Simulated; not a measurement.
# Charge state −2 of B_P in BP (F-43m)

Aim: the structure, spin and electronic states of B_P in BP (F-43m) with charge −2. The model is a cell of 54 host atoms with 1 P taken out and 1 B put in.

Calculated with an electronic-structure code; plane-wave PAW DFT, r2SCAN; relaxation and single points of a defect supercell at fixed charge in a uniform background.

## 1. Starting point

The cell holds 54 atoms: 28 B and 26 P. Its edges and angles: a = 9.623 Å, b = 9.623 Å, c = 9.623 Å, α = 60.0°, β = 60.0°, γ = 60.0°. It derives from BP (space group F-43m). Nearest the centre at fractional (0.250, 0.583, 0.583): B10 at 0.00 Å, B35 at 1.96 Å, B29 at 1.96 Å, B17 at 1.96 Å, B33 at 1.96 Å, P16 at 3.21 Å, P6 at 3.21 Å, P22 at 3.21 Å. The cell carries charge −2.

As a file:

```xyz
54
Lattice="0.0000 6.8048 6.8048 6.8048 0.0000 6.8048 6.8048 6.8048 0.0000" Properties=species:S:1:pos:R:3 pbc="T T T"
B     0.0000    0.0000    0.0000
P     3.4024    3.4024    3.4024
B     2.2683    2.2683    0.0000
P     5.6707    5.6707    3.4024
B     4.5365    4.5365    0.0000
P     7.9389    7.9389    3.4024
B     2.2683    0.0000    2.2683
P     5.6707    3.4024    5.6707
B     4.5365    2.2683    2.2683
B     7.9389    5.6707    5.6707
B     6.8048    4.5365    2.2683
P    10.2072    7.9389    5.6707
B     4.5365    0.0000    4.5365
P     7.9389    3.4024    7.9389
B     6.8048    2.2683    4.5365
P    10.2072    5.6707    7.9389
B     9.0731    4.5365    4.5365
P    12.4755    7.9389    7.9389
B     0.0000    2.2683    2.2683
P     3.4024    5.6707    5.6707
B     2.2683    4.5365    2.2683
P     5.6707    7.9389    5.6707
B     4.5365    6.8048    2.2683
P     7.9389   10.2072    5.6707
B     2.2683    2.2683    4.5365
P     5.6707    5.6707    7.9389
B     4.5365    4.5365    4.5365
P     7.9389    7.9389    7.9389
B     6.8048    6.8048    4.5365
P    10.2072   10.2072    7.9389
B     4.5365    2.2683    6.8048
P     7.9389    5.6707   10.2072
B     6.8048    4.5365    6.8048
P    10.2072    7.9389   10.2072
B     9.0731    6.8048    6.8048
P    12.4755   10.2072   10.2072
B     0.0000    4.5365    4.5365
P     3.4024    7.9389    7.9389
B     2.2683    6.8048    4.5365
P     5.6707   10.2072    7.9389
B     4.5365    9.0731    4.5365
P     7.9389   12.4755    7.9389
B     2.2683    4.5365    6.8048
P     5.6707    7.9389   10.2072
B     4.5365    6.8048    6.8048
P     7.9389   10.2072   10.2072
B     6.8048    9.0731    6.8048
P    10.2072   12.4755   10.2072
B     4.5365    4.5365    9.0731
P     7.9389    7.9389   12.4755
B     6.8048    6.8048    9.0731
P    10.2072   10.2072   12.4755
B     9.0731    9.0731    9.0731
P    12.4755   12.4755   12.4755
```

Screening for the image-charge correction: ε∞ = 9.31, ε0 = 9.42, computed on the host (DFPT, PBEsol, on the r2SCAN cell), and a cell off the functional's own equilibrium shifts the ionic part.

The cell's shortest repeat is 9.6 Å.

## 2. Geometry, r2SCAN

Each atom starts 0.05 Å or so off its site in a random direction: a symmetric start keeps its symmetry, and would miss off-centre moves and Jahn–Teller distortions. Forces are taken on a 2×2×2 shifted mesh. The cell holds 2 electrons more than the neutral one, with a uniform background that keeps it neutral on the whole.

qm2.relax/input.yaml reads:

```yaml
crystal:
  lattice:
    - [0.0, 2.26826757, 2.26826757]
    - [2.26826757, 0.0, 2.26826757]
    - [2.26826757, 2.26826757, 0.0]
  atoms:
    - { symbol: B, position: [0.0, 0.0, 0.0] }
    - { symbol: P, position: [0.75, 0.75, 0.75] }
  supercell: [3, 3, 3]
  defects: [{ substitution: { at: 9, symbol: B } }]
total_charge: -2
basis:
  ecutwfc: 500
  xc_grid: 2
hamiltonian:
  xc: r2scan
kpoints:
  mp_grid: { grid: [2, 2, 2], shift: [0.5, 0.5, 0.5] }
scf:
  occupations: { method: fixed }
  max_iter: 60
output:
  forces: true
  charged_corrections: { epsilon: 9.31, static_epsilon: 9.42 }
relax:
  f_tol: 0.02
  max_steps: 80
  random_displacement: { amplitude: 0.05, seed: 2599 }
checkpoint:
  write: "../qm2.relax.run"
  compress: false
  write_wavefunctions: true
  write_every: 100000
```

Started as:

```sh
> dft run input.yaml --threads 4 --pin off --max-ram 7536MiB --backend cpu --events-out ev --progress --plain --runs-dir out
```

Numbers of over 12 decimals in the logs are rounded to 6 here.

The program printed:

```text
[... repeated set-up lines and file paths are left out, and long positions are rounded to six places ...]
Engine: dft, aarch64-unknown-linux-gnu
Pseudopotentials: kind: paw
Pseudopotential: B, paw, valence charge 3, recommended cutoff 500 eV (meta_gga), B.paw
Pseudopotential: P, paw, valence charge 5, recommended cutoff 500 eV (meta_gga), P.paw
Functional definition: r2SCAN
  parameter k0 = 0.174
  parameter k1 = 0.065
  parameter a1 = 4.9479
  exchange = r2scan_x(k0 = k0, k1 = k1, a1 = a1)
  correlation = r2scan_c
Crystal: 54 atoms, lattice volume = 630.197 Å³
Basis set: ecut = 500 eV, 16049 PW (Γ), exchange–correlation on 144×144×144 points (8 copies of the dense FFT grid, shifted against one another)
Bands: 162, of which v1, the nominal top of the filled ones, is band 108 counted from 1 (107 counted from 0)
Symmetry: 1 space group operations
k-points: 4 of 8 (time reversal used)
Non-local potential: B, projectors of the file, l = 0: 2, l = 1: 2, l = 2: 1
Non-local potential: P, projectors of the file, l = 0: 2, l = 1: 2, l = 2: 2
PAW form: soft (Blöchl's): semilocal exchange-correlation on the pseudo side does not see the compensation charge
PAW frozen core: B, regenerated for the run's functional (the file was generated under x = pbe(κ = 0.804, μ = 0.219515), c = pbe(β = 0.066725))
PAW frozen core: P, regenerated for the run's functional (the file was generated under x = pbe(κ = 0.804, μ = 0.219515), c = pbe(β = 0.066725))
PAW one-centre angular grid: B, 302 points (default); XC on 160 Gauss nodes
PAW one-centre angular grid: P, 302 points (default); XC on 160 Gauss nodes
Initial density: superposition of atomic densities (neutral atoms scaled as one to the charged cell's electrons: chi_scale 0, normalization atom), corrected by the library's trained network
Initial wavefunctions: pseudopotential atomic-orbital guess
Functional: x = r2scan, c = r2scan; τ floored in thin density (d = 2e-4 eV/Å³)
SCF iter   1: F=—  HF=-24123.218141 eV  |F-HF|=—  |Δ(HF+E_count)|=         —  Δρ=6.29e-3  dr2=9.23e-1  dr2_τ=3.70e0  ethr=1.77e-3  ⟨swp⟩=6.0  Hψ=2321  notcnv=0  defer=203
preconditioner: auto → Resta (q_TF=auto, 2.282 Å⁻¹)  ε∞=4.6  [insulator: Δε(μ)=1.354 eV  Ē_g=11.427 eV  n_scr=136 (ndim 8)  ℏωp=21.7 eV  f_vac=0.000  ε∞_Penn≈4.6]
SCF iter   2: F=—  HF=-24124.032766 eV  |F-HF|=—  |Δ(HF+E_count)|=   8.15e-1  Δρ=3.95e-3  dr2=1.61e-1  dr2_τ=2.37e-3  ethr=4.27e-4  ⟨swp⟩=4.0  Hψ=1291  notcnv=0  defer=207
SCF iter   3: F=—  HF=-24124.000799 eV  |F-HF|=—  |Δ(HF+E_count)|=   3.20e-2  Δρ=1.09e-3  dr2=7.89e-3  dr2_τ=5.15e-4  ethr=7.44e-5  ⟨swp⟩=3.2  Hψ=806  notcnv=0  defer=208
SCF iter   4: F=—  HF=-24124.000295 eV  |F-HF|=—  |Δ(HF+E_count)|=   5.04e-4  Δρ=2.23e-4  dr2=3.45e-4  dr2_τ=2.10e-5  ethr=3.65e-6  ⟨swp⟩=2.2  Hψ=986  notcnv=0  defer=208
SCF iter   5: F=—  HF=-24124.000399 eV  |F-HF|=—  |Δ(HF+E_count)|=   1.04e-4  Δρ=5.12e-5  dr2=2.21e-5  dr2_τ=1.48e-6  ethr=1.60e-7  ⟨swp⟩=2.0  Hψ=826  notcnv=0  defer=208
SCF iter   6: F=-24124.000404 eV  HF=-24124.000405 eV  |F-HF|=4.28e-7  |Δ(HF+E_count)|=   5.29e-6  Δρ=1.33e-5  dr2=1.38e-6  dr2_τ=7.10e-8  ethr=4.63e-9  ⟨swp⟩=5.0  Hψ=1875  notcnv=0
SCF 1 converged in 6 iterations: F = -24124.000404 eV  dr2 = 1.38e-6
  greatest PAW one-centre occupation: 0.776 electrons in one spin orbital (limit 2), on the P atom at site 13 (counted from 0), in its partial waves of l = 0
relax step   1: F+E_penalty+E_count = -24124.00040418 eV  Δ(F+E_penalty+E_count) = +0.000e0 eV  max|allowed force component| = 2.209e0 eV/Å  Δτ_max = 0.0000 Å  (6 SCF iters, dr2 threshold 1.00e-5 eV, accepted)
[... the SCF cycles and remarks between the steps are left out from here to the last step ...]
relax step   2: F+E_penalty+E_count = -24125.86865648 eV  Δ(F+E_penalty+E_count) = -1.868e0 eV  max|allowed force component| = 8.688e-1 eV/Å  Δτ_max = 0.1591 Å  (5 SCF iters, dr2 threshold 1.00e-4 eV, accepted)
relax step   3: F+E_penalty+E_count = -24126.30167246 eV  Δ(F+E_penalty+E_count) = -4.330e-1 eV  max|allowed force component| = 4.186e-2 eV/Å  Δτ_max = 0.0563 Å  (4 SCF iters, dr2 threshold 4.72e-5 eV, accepted)
relax step   4: F+E_penalty+E_count = -24126.30167890 eV  Δ(F+E_penalty+E_count) = -6.436e-6 eV  max|allowed force component| = 4.240e-2 eV/Å  Δτ_max = 0.0000 Å  (4 SCF iters, accepted)
relax step   5: F+E_penalty+E_count = -24126.30117205 eV  Δ(F+E_penalty+E_count) = +5.069e-4 eV  max|allowed force component| = 7.706e-2 eV/Å  Δτ_max = 0.0119 Å  (5 SCF iters, rejected (line search))
SCF iter   1: F=—  HF=-24126.302551 eV  |F-HF|=—  |Δ(HF+E_count)|=         —  Δρ=3.75e-4  dr2=6.60e-4  dr2_τ=4.52e-4  ethr=4.32e-6  ⟨swp⟩=5.0  Hψ=1308  notcnv=0  defer=208
SCF iter   2: F=—  HF=-24126.302755 eV  |F-HF|=—  |Δ(HF+E_count)|=   2.05e-4  Δρ=2.17e-4  dr2=1.81e-4  dr2_τ=2.68e-6  ethr=3.06e-7  ⟨swp⟩=2.8  Hψ=1000  notcnv=0  defer=208
SCF iter   3: F=—  HF=-24126.302756 eV  |F-HF|=—  |Δ(HF+E_count)|=   1.01e-6  Δρ=2.60e-5  dr2=2.78e-6  dr2_τ=2.09e-7  ethr=8.37e-8  ⟨swp⟩=2.0  Hψ=760  notcnv=0  defer=208
SCF iter   4: F=—  HF=-24126.302552 eV  |F-HF|=—  |Δ(HF+E_count)|=   2.04e-4  Δρ=5.06e-6  dr2=1.12e-7  dr2_τ=3.68e-9  ethr=1.29e-9  ⟨swp⟩=2.0  Hψ=866  notcnv=0  defer=208
SCF iter   5: F=-24126.302552 eV  HF=-24126.302552 eV  |F-HF|=1.23e-9  |Δ(HF+E_count)|=   8.76e-8  Δρ=9.31e-7  dr2=7.44e-9  dr2_τ=4.71e-10  ethr=4.63e-11  ⟨swp⟩=5.0  Hψ=1825  notcnv=0
SCF 6 converged in 5 iterations: F = -24126.302552 eV  dr2 = 7.44e-9
relax step   6: F+E_penalty+E_count = -24126.30255187 eV  Δ(F+E_penalty+E_count) = -8.730e-4 eV  max|allowed force component| = 7.954e-3 eV/Å  Δτ_max = 0.0043 Å  (5 SCF iters, accepted)
NSCF: frozen V_eff on 4 k-points
the band table was solved once a step of the walk had ended and its energy, with any forces and stress, was formed, with the checks that follow a solve (3666 applications of the Hamiltonian). They found nothing against the state; [...]
iter 1 solved again at ethr=3.46e-12 eV; its pass at ethr=3.10e-3 eV (dr2=7.48e-9 eV) is discarded
SCF iter   1: F=—  HF=-24126.302552 eV  |F-HF|=—  |Δ(HF+E_count)|=         —  Δρ=9.31e-7  dr2=7.45e-9  dr2_τ=4.72e-10  ethr=3.46e-12  ⟨swp⟩=1.0  Hψ=1812  notcnv=0
SCF iter   2: F=-24126.302552 eV  HF=-24126.302552 eV  |F-HF|=9.09e-10  |Δ(HF+E_count)|=  9.97e-10  Δρ=5.27e-7  dr2=1.51e-9  dr2_τ=4.04e-11  ethr=3.45e-12  ⟨swp⟩=3.2  Hψ=1267  notcnv=0
SCF 7 converged in 2 iterations: F = -24126.302552 eV  dr2 = 1.51e-9
NSCF: frozen V_eff on 4 k-points
the band table was solved once a step of the walk had ended and its energy, with any forces and stress, was formed, with the checks that follow a solve (2390 applications of the Hamiltonian). They found nothing against the state; [...]
SCF converged after 2 iterations
Free energy (F): -24126.302552 eV
Harris-Foulkes:  -24126.302552 eV  (|F-HF|=9.09e-10)
Internal energy: -24126.302552 eV  (E = F + TS)
E sigma→0 (E₀):  -24126.302552 eV
Fermi energy:    9.264367 eV
--- Per-component energies (eV) ---
  E_band       = 500.829705
  E_kinetic    = 3274.994235
  E_local      = -1799.272820  (includes V_loc(G=0)·N_el)
  E_nonlocal   = 1176.126654
  E_hartree    = 457.208980
  E_xc         = -2447.268925
  E_vxc        = -2916.609338  (∫ρ·V_xc dr)
  E_paw        = -17212.469232  (= ΣΔE_a)
  E_vpaw       = -282.303780  (= ΣTr[D̂ρ^β])
  E_aug_tail   = -0.000029  (compensation charges beyond the density's cutoff)
  E_vtau       = 133.476833  (kinetic-family band-sum trace: ∫τ·v_τ [+ j·A + Jᵃ·Aᵃ] dr)
  E_ewald      = -7572.743142
  E_core_change = -2.878274  (= ΣΔE_core)
  E_smearing   = -0.000000  (= −TS)
  E_closure    = -0.000000  (closes the sum)
  E_deformation_potential = -32.173817  (in the stress; not in F)
  Σ components = -24126.302552   (vs F -24126.302552, Δ=0.00e0)
--- Forces (eV/Å), atoms counted from 1 ---
  atom   1  B     -0.00093087    -0.00049130     0.00093768
  atom   2  P     -0.00360419    -0.00118934    -0.00001893
  [... 7 atoms left out ...]
  atom  10  B     -0.00532158    -0.00801076    -0.00527950
  [... 1 atom left out ...]
  atom  12  P     -0.00155113     0.00085116    -0.00040052
  [... 3 atoms left out ...]
  atom  16  P     -0.00344723    -0.00008872    -0.00138559
  atom  17  B     -0.00454856     0.00431772     0.00359477
  [... 10 atoms left out ...]
  atom  28  P      0.00310443     0.00171526     0.00086534
  atom  29  B      0.00268159    -0.00497030     0.00284982
  [... 3 atoms left out ...]
  atom  33  B      0.00451025     0.00334184    -0.00462845
  [... 1 atom left out ...]
  atom  35  B      0.00531096     0.00238296     0.00336265
  [... 12 atoms left out ...]
  atom  48  P      0.00344117     0.00330610    -0.00419320
  [... 3 atoms left out ...]
  atom  52  P     -0.00049520    -0.00315258     0.00192698
  [... 2 atoms left out ...]
  max |Σ_I F_I| component: 2.25e-3 eV/Å
--- Charged-cell corrections in eV (Makov–Payne, q = -2.000 e, ε = 9.420) ---
  F (periodic)     = -24126.302552  (uncorrected; the corrections below are reported, never added to it)
  E_corr1          = +1.029939  (monopole, q²α_M/2εL)
  F Makov-Payne    = -24125.272613  (F + E_corr1; no measured alignment; for a localised charge, not one spread in a band: unchecked)
  no potential alignment in this run, which stands beside a crystal: run the host's input off dft write-host-input, and read the two finished runs by dft place-levels (neither reads a slab, a wire or a sheet, whose cell leaves a vacuum)
--- Band table (eV) ---
  k-point 0: bands = ["-7.0830", "-6.0531", "-5.4224", "-5.4221", [... 154 left out ...] "15.1879", "15.5666", "15.5667", "15.6402"]
  k-point 1: bands = ["-6.7535", "-6.3846", "-6.0571", "-5.7298", [... 154 left out ...] "15.3697", "15.5772", "15.5810", "15.6857"]
  [... further k-points left out ...]
--- Relaxed structure (6 steps of the walk, 5 accepted, 0 SCFs on fresh bases) ---
  F+E_penalty+E_count = -24126.30255187 eV   max|allowed force component| = 7.954e-3 eV/Å
  atoms:
    - { symbol: B, position: [0.001031, -0.000503, 5.6201317493898386e-5] }
    - { symbol: P, position: [0.251220, 0.249451, 0.250026] }
    [... 7 atoms left out ...]
    - { symbol: B, position: [0.250753, 0.582711, 0.583291] }
    [... 1 atom left out ...]
    - { symbol: P, position: [0.251963, 0.583956, 0.911619] }
    [... 3 atoms left out ...]
    - { symbol: P, position: [0.251966, 0.911060, 0.584520] }
    - { symbol: B, position: [0.019642, 0.660019, 0.660574] }
    [... 10 atoms left out ...]
    - { symbol: P, position: [0.579084, 0.583933, 0.584492] }
    - { symbol: B, position: [0.328043, 0.351627, 0.660579] }
    [... 3 atoms left out ...]
    - { symbol: B, position: [0.328043, 0.660010, 0.352181] }
    [... 1 atom left out ...]
    - { symbol: B, position: [0.327855, 0.659803, 0.660378] }
    [... 12 atoms left out ...]
    - { symbol: P, position: [0.920300, 0.584000, 0.911697] }
    [... 3 atoms left out ...]
    - { symbol: P, position: [0.920288, 0.911155, 0.584559] }
    [... 2 atoms left out ...]
```

Run time: 2.7 min. Hardware: 4 threads of Arm Neoverse V1, shared host; peak memory 3 GiB.

Step by step:

```tsv
step	energy less that of the first step (eV)	largest force component (eV/Å)
1	0.0000	2.2087
2	-1.8683	0.8688
3	-2.3013	0.0419
4	-2.3013	0.0424
5	-2.3008	0.0771
6	-2.3021	0.0080
```

Relaxation step 5 was tried and not accepted.

The atoms that moved most (Å, from the sites as typed, ahead of the random displacement, the mean shift of all atoms taken out):

```tsv
atom	dx	dy	dz	length
B35	-0.087	-0.087	-0.087	0.150
B29	0.086	-0.084	0.086	0.147
B33	0.086	0.086	-0.084	0.147
B17	-0.084	0.086	0.086	0.147
P28	0.015	-0.028	-0.028	0.042
P12	-0.027	-0.028	0.015	0.042
P16	-0.027	0.015	-0.028	0.042
P4	0.027	0.016	0.027	0.041
```

The largest force component ends at 0.0080 eV/Å, within the tolerance of 0.02 eV/Å. The energy fell by 2.30 eV, counted from the randomly displaced start.

Neighbours of B10 at the end:

```tsv
atom	distance (Å)
B29	1.816
B33	1.816
B17	1.816
B35	1.817
P4	3.167
P46	3.167
P8	3.168
P6	3.170
P22	3.170
P26	3.170
P48	3.170
P14	3.170
P52	3.171
P28	3.171
P12	3.172
P16	3.172
```

(Part 1 of 2 ends here.)

[Logs are printed without paths, hosts, clocks, repeated set-up lines and the standing remarks that a program may print on its own settings, such as how far it seeks lower states.]

[Hosts, paths, dates, database ids (printed as entryN), source tags and the programs' standing remarks are cut or masked in the printed files.]

[A defect's name tells the site on which it was built; relaxed atoms can leave that site.]

[For some hosts the program warned that the k-mesh of the response run may be too coarse for force constants and the static dielectric constant; such warnings are not shown here.]
